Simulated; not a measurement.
# Preparing CaAl2SiO6 (C2) as a host crystal

Aim: the runs on the perfect crystal CaAl2SiO6 (C2) that a defect calculation needs first.

Method: plane-wave PAW DFT, PBEsol; relaxation of the host's cell and atoms; PAW set soft_1, in the first sound run; inputs show where later runs differ.

## 1. Set-up

It takes space group C2 (No. 5, monoclinic). The conventional cell has a = 9.721 Å, b = 8.721 Å, c = 5.337 Å, α = 90.00°, β = 106.08°, γ = 90.00°. Nearest to Ca lie 8 O at 2.40 to 2.58 Å. Nearest to Ca lie 8 O at 2.39 to 2.57 Å. Nearest to Al lie 4 O at 1.74 to 1.79 Å. Nearest to Al lie 6 O at 1.85 to 2.03 Å. Nearest to Al lie 6 O at 1.90 to 2.07 Å. Nearest to Si lie 4 O at 1.63 to 1.66 Å. Farther neighbours and most contacts between anions are not listed.

## 2. Host cell relaxation

Cell and atoms are relaxed together, until forces and stress fall under their thresholds.

Contents of cell/input.yaml:

```yaml
crystal:
  lattice:
    - [4.860545, -4.360734, 0.0]
    - [4.860545, 4.360734, 0.0]
    - [-1.478667, 0.0, 5.128195]
  atoms:
    - { symbol: Ca, position: [0.311277, 0.688723, 0.0] }
    - { symbol: Ca, position: [0.68912, 0.31088, 0.5] }
    - { symbol: Al, position: [0.383893, 0.186056, 0.961428] }
    - { symbol: Al, position: [0.813944, 0.616107, 0.038572] }
    - { symbol: Al, position: [0.90928, 0.09072, 0.0] }
    - { symbol: Al, position: [0.091094, 0.908906, 0.5] }
    - { symbol: Si, position: [0.613856, 0.805116, 0.533893] }
    - { symbol: Si, position: [0.194884, 0.386144, 0.466107] }
    - { symbol: O, position: [0.177997, 0.013126, 0.862444] }
    - { symbol: O, position: [0.64214, 0.101647, 0.071364] }
    - { symbol: O, position: [0.370451, 0.34244, 0.72357] }
    - { symbol: O, position: [0.986874, 0.822003, 0.137556] }
    - { symbol: O, position: [0.898353, 0.35786, 0.928636] }
    - { symbol: O, position: [0.65756, 0.629549, 0.27643] }
    - { symbol: O, position: [0.804632, 0.969071, 0.618457] }
    - { symbol: O, position: [0.374644, 0.902052, 0.446195] }
    - { symbol: O, position: [0.62218, 0.671057, 0.763628] }
    - { symbol: O, position: [0.030929, 0.195368, 0.381543] }
    - { symbol: O, position: [0.097948, 0.625356, 0.553805] }
    - { symbol: O, position: [0.328943, 0.37782, 0.236372] }
basis:
  ecutwfc: 420
  xc_grid: 2
hamiltonian:
  xc: pbesol
  pseudopotentials: { kind: paw, paw: { folder: soft_1 }, xc_functional: pbe }
kpoints:
  mp_grid: { grid: [5, 5, 6] }
scf:
  occupations: { method: fixed }
  max_iter: 100
relax:
  f_tol: 0.005
  max_steps: 60
  cell: {}
output:
  forces: true
  stress: true
checkpoint:
  write: "../cell.run"
  compress: false
  write_wavefunctions: false
  write_every: 100000
```

On the command line:

```console
dft run input.yaml --threads 4 --pin off --max-ram 15073MiB --backend cpu --events-out ev --progress --plain --runs-dir out
```

Numbers of over 12 decimals in the logs are rounded to 6 here.

Output:

```text
[... repeated set-up lines and file paths are left out, and long positions are rounded to six places ...]
Engine: dft, aarch64-unknown-linux-gnu
Pseudopotentials: kind: paw
Pseudopotential: Ca, paw, valence charge 10, recommended cutoff 420 eV (normal), soft_1/Ca.paw
Pseudopotential: Al, paw, valence charge 3, recommended cutoff 420 eV (normal), soft_1/Al.paw
Pseudopotential: Si, paw, valence charge 4, recommended cutoff 420 eV (normal), soft_1/Si.paw
Pseudopotential: O, paw, valence charge 6, recommended cutoff 420 eV (normal), soft_1/O.paw
Functional definition: PBEsol
  exchange = pbesol_x
  correlation = pbesol_c
Crystal: 20 atoms, lattice volume = 217.390 Å³
Basis set: ecut = 420 eV, 4249 PW (Γ), exchange–correlation on 90×90×72 points (8 copies of the dense FFT grid, shifted against one another)
Bands: 76, of which v1, the nominal top of the filled ones, is band 56 counted from 1 (55 counted from 0)
Symmetry: 2 space group operations
Space group: C2 (ITA 5), of the structure as read, at distance tolerance 6.0e-5 Å
k-points: 48 of 150 (time reversal used)
Non-local potential: Ca, projectors of the file, l = 0: 3, l = 1: 2, l = 2: 2
Non-local potential: Al, projectors of the file, l = 0: 2, l = 1: 2, l = 2: 1
Non-local potential: Si, projectors of the file, l = 0: 2, l = 1: 2, l = 2: 1
Non-local potential: O, projectors of the file, l = 0: 2, l = 1: 2, l = 2: 1
PAW form: soft (Blöchl's): semilocal exchange-correlation on the pseudo side does not see the compensation charge
PAW frozen core: Ca, regenerated for the run's functional, and the local potential with it (the file was generated under x = pbe(κ = 0.804, μ = 0.219515), c = pbe(β = 0.066725))
PAW frozen core: Al, regenerated for the run's functional, and the local potential with it (the file was generated under x = pbe(κ = 0.804, μ = 0.219515), c = pbe(β = 0.066725))
PAW frozen core: Si, regenerated for the run's functional, and the local potential with it (the file was generated under x = pbe(κ = 0.804, μ = 0.219515), c = pbe(β = 0.066725))
PAW frozen core: O, regenerated for the run's functional, and the local potential with it (the file was generated under x = pbe(κ = 0.804, μ = 0.219515), c = pbe(β = 0.066725))
PAW one-centre angular grid: Ca, 110 points (default); XC on 64 Gauss nodes
PAW one-centre angular grid: Al, 110 points (default); XC on 64 Gauss nodes
PAW one-centre angular grid: Si, 110 points (default); XC on 64 Gauss nodes
PAW one-centre angular grid: O, 110 points (default); XC on 64 Gauss nodes
Initial density: superposition of atomic densities (chi_scale 0.1, normalization cell, long waves kept (reshape's long-wave potential 0.16 eV rms))
Initial wavefunctions: pseudopotential atomic-orbital guess
Functional: x = pbesol(κ = 0.804, μ = 0.123457), c = pbesol(β = 0.046)
SCF iter   1: F=—  HF=-13698.296054 eV  |F-HF|=—  |Δ(HF+E_count)|=         —  Δρ=8.86e-2  dr2=2.52e1  ethr=3.10e-3  ⟨swp⟩=7.6  Hψ=14727  notcnv=0  defer=777
preconditioner: auto → Resta (q_TF=auto, 2.443 Å⁻¹)  ε∞=3.6  [insulator: Δε(μ)=4.300 eV  Ē_g=16.224 eV  n_scr=46 (ndim 8)  ℏωp=26.2 eV  f_vac=0.000  ε∞_Penn≈3.6]
SCF iter   2: F=—  HF=-13691.168563 eV  |F-HF|=—  |Δ(HF+E_count)|=    7.13e0  Δρ=3.98e-2  dr2=4.65e0  ethr=3.10e-3  ⟨swp⟩=5.1  Hψ=8181  notcnv=0  defer=802
SCF iter   3: F=—  HF=-13689.802022 eV  |F-HF|=—  |Δ(HF+E_count)|=    1.37e0  Δρ=1.44e-2  dr2=5.30e-1  ethr=3.10e-3  ⟨swp⟩=5.4  Hψ=9573  notcnv=0  defer=382
automatic band count: iteration 3 solves 67 bands in place of 76: the levels show a gap, and the empty bands left out lie too high to hold charge; the band table lists the bands solved (type scf.n_extra_bands for more)
SCF iter   4: F=—  HF=-13689.701961 eV  |F-HF|=—  |Δ(HF+E_count)|=   1.00e-1  Δρ=5.32e-3  dr2=4.10e-2  ethr=4.73e-4  ⟨swp⟩=4.1  Hψ=5675  notcnv=0  defer=429
SCF iter   5: F=—  HF=-13689.703217 eV  |F-HF|=—  |Δ(HF+E_count)|=   1.26e-3  Δρ=1.95e-3  dr2=6.66e-3  ethr=3.66e-5  ⟨swp⟩=4.0  Hψ=5373  notcnv=0  defer=432
SCF iter   6: F=—  HF=-13689.703046 eV  |F-HF|=—  |Δ(HF+E_count)|=   1.71e-4  Δρ=6.38e-4  dr2=7.84e-4  ethr=5.95e-6  ⟨swp⟩=2.9  Hψ=5006  notcnv=0  defer=432
SCF iter   7: F=—  HF=-13689.703315 eV  |F-HF|=—  |Δ(HF+E_count)|=   2.69e-4  Δρ=1.60e-4  dr2=5.76e-5  ethr=7.00e-7  ⟨swp⟩=2.0  Hψ=4849  notcnv=0  defer=432
SCF iter   8: F=—  HF=-13689.703355 eV  |F-HF|=—  |Δ(HF+E_count)|=   4.01e-5  Δρ=1.10e-4  dr2=1.97e-5  ethr=5.14e-8  ⟨swp⟩=2.0  Hψ=5343  notcnv=0  defer=427
SCF iter   9: F=—  HF=-13689.703352 eV  |F-HF|=—  |Δ(HF+E_count)|=   3.34e-6  Δρ=1.99e-5  dr2=5.94e-7  ethr=1.76e-8  ⟨swp⟩=2.0  Hψ=5025  notcnv=0  defer=429
SCF iter  10: F=-13689.703352 eV  HF=-13689.703352 eV  |F-HF|=6.89e-9  |Δ(HF+E_count)|=   2.31e-7  Δρ=3.88e-6  dr2=2.84e-8  ethr=8.93e-11  ⟨swp⟩=4.1  Hψ=11379  notcnv=0
SCF 1 converged in 10 iterations: F = -13689.703352 eV  dr2 = 2.84e-8
  greatest PAW one-centre occupation: 0.995 electrons in one spin orbital (limit 2), on the Ca atom at site 0 (counted from 0), in its partial waves of l = 0
relax step   1: F+E_penalty+E_count = -13689.70335198 eV  Δ(F+E_penalty+E_count) = +0.000e0 eV  max|allowed force component| = 7.942e-2 eV/Å  Δτ_max = 0.0000 Å  P = -4.487 GPa  Ω = 217.390 Å³  (10 SCF iters, dr2 threshold 1.00e-7 eV, accepted)
[... the SCF cycles and remarks between the steps are left out from here to the last step ...]
relax step   2: F+E_penalty+E_count = -13689.79276985 eV  Δ(F+E_penalty+E_count) = -8.942e-2 eV  max|allowed force component| = 7.370e-2 eV/Å  Δτ_max = 0.0224 Å  P = -1.725 GPa  Ω = 213.026 Å³  energy of the carried Pulay correction = +1.121e-2 eV  (6 SCF iters, dr2 threshold 2.00e-6 eV, accepted)
relax step   3: F+E_penalty+E_count = -13689.81142135 eV  Δ(F+E_penalty+E_count) = -1.865e-2 eV  max|allowed force component| = 4.989e-2 eV/Å  Δτ_max = 0.0117 Å  P = +0.029 GPa  Ω = 210.789 Å³  energy of the carried Pulay correction = +1.704e-2 eV  (6 SCF iters, dr2 threshold 2.00e-6 eV, accepted)
relax step   4: F+E_penalty+E_count = -13689.81225433 eV  Δ(F+E_penalty+E_count) = -8.330e-4 eV  max|allowed force component| = 3.766e-2 eV/Å  Δτ_max = 0.0039 Å  P = +0.045 GPa  Ω = 210.791 Å³  energy of the carried Pulay correction = +1.704e-2 eV  (5 SCF iters, dr2 threshold 1.56e-7 eV, accepted)
relax step   5: F+E_penalty+E_count = -13689.81251704 eV  Δ(F+E_penalty+E_count) = -2.627e-4 eV  max|allowed force component| = 2.946e-2 eV/Å  Δτ_max = 0.0060 Å  P = -0.007 GPa  Ω = 210.794 Å³  energy of the carried Pulay correction = +1.703e-2 eV  (5 SCF iters, dr2 threshold 8.87e-8 eV, accepted)
relax step   6: F+E_penalty+E_count = -13689.81262540 eV  Δ(F+E_penalty+E_count) = -1.084e-4 eV  max|allowed force component| = 5.623e-3 eV/Å  Δτ_max = 0.0016 Å  P = +0.001 GPa  Ω = 210.798 Å³  energy of the carried Pulay correction = +1.702e-2 eV  (5 SCF iters, dr2 threshold 5.42e-8 eV, accepted)
relax step   7: F+E_penalty+E_count = -13689.81264723 eV  Δ(F+E_penalty+E_count) = -2.183e-5 eV  max|allowed force component| = 2.636e-3 eV/Å  Δτ_max = 0.0005 Å  P = +0.001 GPa  Ω = 210.792 Å³  energy of the carried Pulay correction = +1.703e-2 eV  (5 SCF iters, dr2 threshold 1.98e-9 eV, accepted)
relax step   8: F+E_penalty+E_count = -13689.79827654 eV  Δ(F+E_penalty+E_count) = +1.437e-2 eV  max|allowed force component| = 2.598e-3 eV/Å  Δτ_max = 0.0000 Å  P = -0.135 GPa  Ω = 210.792 Å³  stress off target by 1.38e-1 GPa  SCF on the basis re-selected at this cell (its energy is not comparable with the rows above)  (6 SCF iters)
relax step   9: F+E_penalty+E_count = -13689.79888706 eV  Δ(F+E_penalty+E_count) = -6.105e-4 eV  max|allowed force component| = 2.141e-3 eV/Å  Δτ_max = 0.0015 Å  P = -0.006 GPa  Ω = 210.595 Å³  energy of the carried Pulay correction = +5.198e-4 eV  (5 SCF iters, dr2 threshold 4.75e-8 eV, accepted)
iter 1 solved again at ethr=3.71e-7 eV; its pass at ethr=3.10e-3 eV (dr2=4.16e-4 eV) is discarded
SCF iter   1: F=—  HF=-13689.798340 eV  |F-HF|=—  |Δ(HF+E_count)|=         —  Δρ=9.58e-6  dr2=6.70e-8  ethr=3.71e-7  ⟨swp⟩=3.9  Hψ=22485  notcnv=0  defer=864
eigensolver tolerance schedule: the retry pair's looser diagonalisation over-reported the residual by 6198.23 of it (diagonalisation noise at 2.87 of the residual, at the tolerance the schedule requests for it); [...]
SCF iter   2: F=—  HF=-13689.798355 eV  |F-HF|=—  |Δ(HF+E_count)|=   1.53e-5  Δρ=4.26e-6  dr2=1.83e-8  ethr=5.98e-11  ⟨swp⟩=3.0  Hψ=7294  notcnv=0  defer=864
SCF iter   3: F=—  HF=-13689.798355 eV  |F-HF|=—  |Δ(HF+E_count)|=   2.43e-9  Δρ=2.37e-6  dr2=4.26e-9  ethr=1.63e-11  ⟨swp⟩=2.8  Hψ=4841  notcnv=0  defer=864
SCF iter   4: F=—  HF=-13689.798355 eV  |F-HF|=—  |Δ(HF+E_count)|=   3.44e-9  Δρ=6.13e-7  dr2=6.15e-10  ethr=3.80e-12  ⟨swp⟩=2.0  Hψ=4703  notcnv=0  defer=864
SCF iter   5: F=-13689.798355 eV  HF=-13689.798355 eV  |F-HF|=4.18e-11  |Δ(HF+E_count)|=  9.09e-12  Δρ=2.79e-7  dr2=1.16e-10  ethr=1.00e-12  ⟨swp⟩=5.0  Hψ=11373  notcnv=0
SCF 10 converged in 5 iterations: F = -13689.798355 eV  dr2 = 1.16e-10
relax step  10: F+E_penalty+E_count = -13689.79835511 eV  Δ(F+E_penalty+E_count) = +5.319e-4 eV  max|allowed force component| = 2.135e-3 eV/Å  Δτ_max = 0.0000 Å  P = -0.008 GPa  Ω = 210.595 Å³  stress off target by 1.43e-2 GPa  SCF on the basis re-selected at this cell (its energy is not comparable with the rows above)  (5 SCF iters)
basis re-selected at this cell: Δ(F+E_penalty+E_count) = +5.319e-4 eV, ΔP = -0.003 GPa vs the last step (what re-selecting the basis moved, of the pressure what is left beyond the Pulay correction that the steps carried, after the strain that the cell walked [...]
SCF converged after 5 iterations
Free energy (F): -13689.798355 eV
Harris-Foulkes:  -13689.798355 eV  (|F-HF|=4.18e-11)
Internal energy: -13689.798355 eV  (E = F + TS)
E sigma→0 (E₀):  -13689.798355 eV
Fermi energy:    6.662497 eV
--- Per-component energies (eV) ---
  E_band       = -265.285895
  E_kinetic    = 2754.938016
  E_local      = -5556.328109  (includes V_loc(G=0)·N_el)
  E_nonlocal   = 897.200584
  E_hartree    = 1984.370290
  E_xc         = -1379.268372
  E_vxc        = -1639.264389  (∫ρ·V_xc dr)
  E_paw        = -6400.767902  (= ΣΔE_a)
  E_vpaw       = -690.582358  (= ΣTr[D̂ρ^β])
  E_aug_tail   = 0.009559  (compensation charges beyond the density's cutoff)
  E_ewald      = -5990.753143
  E_core_change = 0.800722  (= ΣΔE_core)
  E_smearing   = -0.000000  (= −TS)
  E_closure    = -0.000000  (closes the sum)
  Σ components = -13689.798355   (vs F -13689.798355, Δ=0.00e0)
--- Forces (eV/Å), atoms counted from 1 ---
  atom   1  Ca    -0.00000000    -0.00038482    -0.00000000
  atom   2  Ca     0.00000000     0.00085277     0.00000000
  atom   3  Al    -0.00015008     0.00015140     0.00005125
  atom   4  Al     0.00015008     0.00015140    -0.00005125
  atom   5  Al     0.00000000    -0.00146273     0.00000000
  atom   6  Al     0.00000000    -0.00076934     0.00000000
  atom   7  Si    -0.00085782     0.00011019    -0.00106710
  atom   8  Si     0.00085782     0.00011019     0.00106710
  atom   9  O     -0.00021223     0.00079246    -0.00045643
  atom  10  O      0.00034096    -0.00080939    -0.00087902
  atom  11  O     -0.00034281    -0.00036113    -0.00037117
  atom  12  O      0.00021223     0.00079246     0.00045643
  atom  13  O     -0.00034096    -0.00080939     0.00087902
  atom  14  O      0.00034281    -0.00036113     0.00037117
  atom  15  O     -0.00180796     0.00083080     0.00111465
  atom  16  O      0.00117434    -0.00136711     0.00070525
  atom  17  O      0.00023753     0.00153437    -0.00213457
  atom  18  O      0.00180796     0.00083080    -0.00111465
  atom  19  O     -0.00117434    -0.00136711    -0.00070525
  atom  20  O     -0.00023753     0.00153437     0.00213457
  max |Σ_I F_I| component: 9.46e-7 eV/Å
--- Stress (GPa, compression-positive) ---
       -0.008054       0.000000       0.005392
        0.000000      -0.014264       0.000000
        0.005386       0.000000      -0.002486
  P = ⅓ Tr σ = -0.0083 GPa (-0.083 kbar)
--- Relaxed structure (8 steps of the walk, 8 accepted, 2 SCFs on fresh bases) ---
  F+E_penalty+E_count = -13689.79835511 eV   max|allowed force component| = 2.135e-3 eV/Å   (the final SCF, on the basis selected at the relaxed cell)
  cell:  # Å, volume = 210.5947 Å³
    - [4.812597, -4.311331, 0.00686157]
    - [4.812597, 4.311331, 0.00686157]
    - [-1.456841, 1.1040317888024621e-17, 5.072812]
  atoms:
    - { symbol: Ca, position: [0.311840, 0.688160, 4.336808689942018e-19] }
    - { symbol: Ca, position: [0.688077, 0.311923, 0.5] }
    - { symbol: Al, position: [0.384877, 0.185307, 0.962380] }
    - { symbol: Al, position: [0.814693, 0.615123, 0.037620] }
    - { symbol: Al, position: [0.911224, 0.088776, 1.0842021724855044e-18] }
    - { symbol: Al, position: [0.089803, 0.910197, 0.5] }
    - { symbol: Si, position: [0.613053, 0.805564, 0.532971] }
    - { symbol: Si, position: [0.194436, 0.386947, 0.467029] }
    - { symbol: O, position: [0.178853, 0.011818, 0.863368] }
    - { symbol: O, position: [0.643769, 0.100292, 0.075029] }
    - { symbol: O, position: [0.373224, 0.342962, 0.723875] }
    - { symbol: O, position: [0.988182, 0.821147, 0.136632] }
    - { symbol: O, position: [0.899708, 0.356231, 0.924971] }
    - { symbol: O, position: [0.657038, 0.626776, 0.276125] }
    - { symbol: O, position: [0.804974, 0.969676, 0.617514] }
    - { symbol: O, position: [0.373351, 0.904861, 0.443835] }
    - { symbol: O, position: [0.618765, 0.671332, 0.764337] }
    - { symbol: O, position: [0.030324, 0.195026, 0.382486] }
    - { symbol: O, position: [0.095139, 0.626649, 0.556165] }
    - { symbol: O, position: [0.328668, 0.381235, 0.235663] }
```

Wall time 3.1 min (4 threads of Arm Neoverse V1, shared host); peak memory 0.95 GiB.

The steps of the relaxation:

```tsv
step	energy less that of the first step (eV)	largest force component (eV/Å)	pressure (GPa)	volume (Å³)
1	0.0000	0.0794	-4.49	217.39
2	-0.0894	0.0737	-1.72	213.03
3	-0.1081	0.0499	0.03	210.79
4	-0.1089	0.0377	0.05	210.79
5	-0.1092	0.0295	-0.01	210.79
6	-0.1093	0.0056	0.00	210.80
7	-0.1093	0.0026	0.00	210.79
8	-0.0949	0.0026	-0.13	210.79
9	-0.0955	0.0021	-0.01	210.59
10*	-0.0950	0.0021	-0.01	210.59
```

Relaxation steps marked * repeat the geometry before them on a plane-wave basis chosen anew for their cell, so energy and pressure can jump there. The log counts 2 steps on a newly chosen plane-wave basis, not all of them marked here; energy and pressure can jump at such steps.

The run keeps the 2 symmetry operations that it works with, so distortions that break them were not tested.

```tsv
cell as run	before	after	change
a (Å)	6.530	6.461	-1.1 %
b (Å)	6.530	6.461	-1.1 %
c (Å)	5.337	5.278	-1.1 %
α (°)	101.90	101.80	-0.1 %
β (°)	101.90	101.80	-0.1 %
γ (°)	83.79	83.71	-0.1 %
volume (Å³/atom)	10.87	10.53	-3.1 %
```

The atoms that moved most (Å, as changes of fractional coordinates times the final cell):

```tsv
atom	dx	dy	dz	length
O16	0.011	0.018	-0.012	0.024
O19	-0.011	0.018	0.012	0.024
O10	-0.004	-0.013	0.019	0.023
O13	0.004	-0.013	-0.019	0.023
O17	-0.016	0.016	0.004	0.023
O20	0.016	0.016	-0.004	0.023
O11	0.015	-0.010	0.002	0.018
O14	-0.015	-0.010	-0.002	0.018
```

This step gave:

- pressure: -0.008268 GPa

The relaxation ends with a largest force component of 0.0021 eV/Å and a pressure of -0.01 GPa.

(Continued in part 2 of 4.)

[Logs are printed without paths, hosts, clocks, repeated set-up lines and the standing remarks that a program may print on its own settings, such as how far it seeks lower states.]

[Hosts, paths, dates, database ids (printed as entryN), source tags and the programs' standing remarks are cut or masked in the printed files.]

[Runs of the host that timed out are not shown.]

[For some hosts the program warned that the k-mesh of the response run may be too coarse for force constants and the static dielectric constant; such warnings are not always shown.]
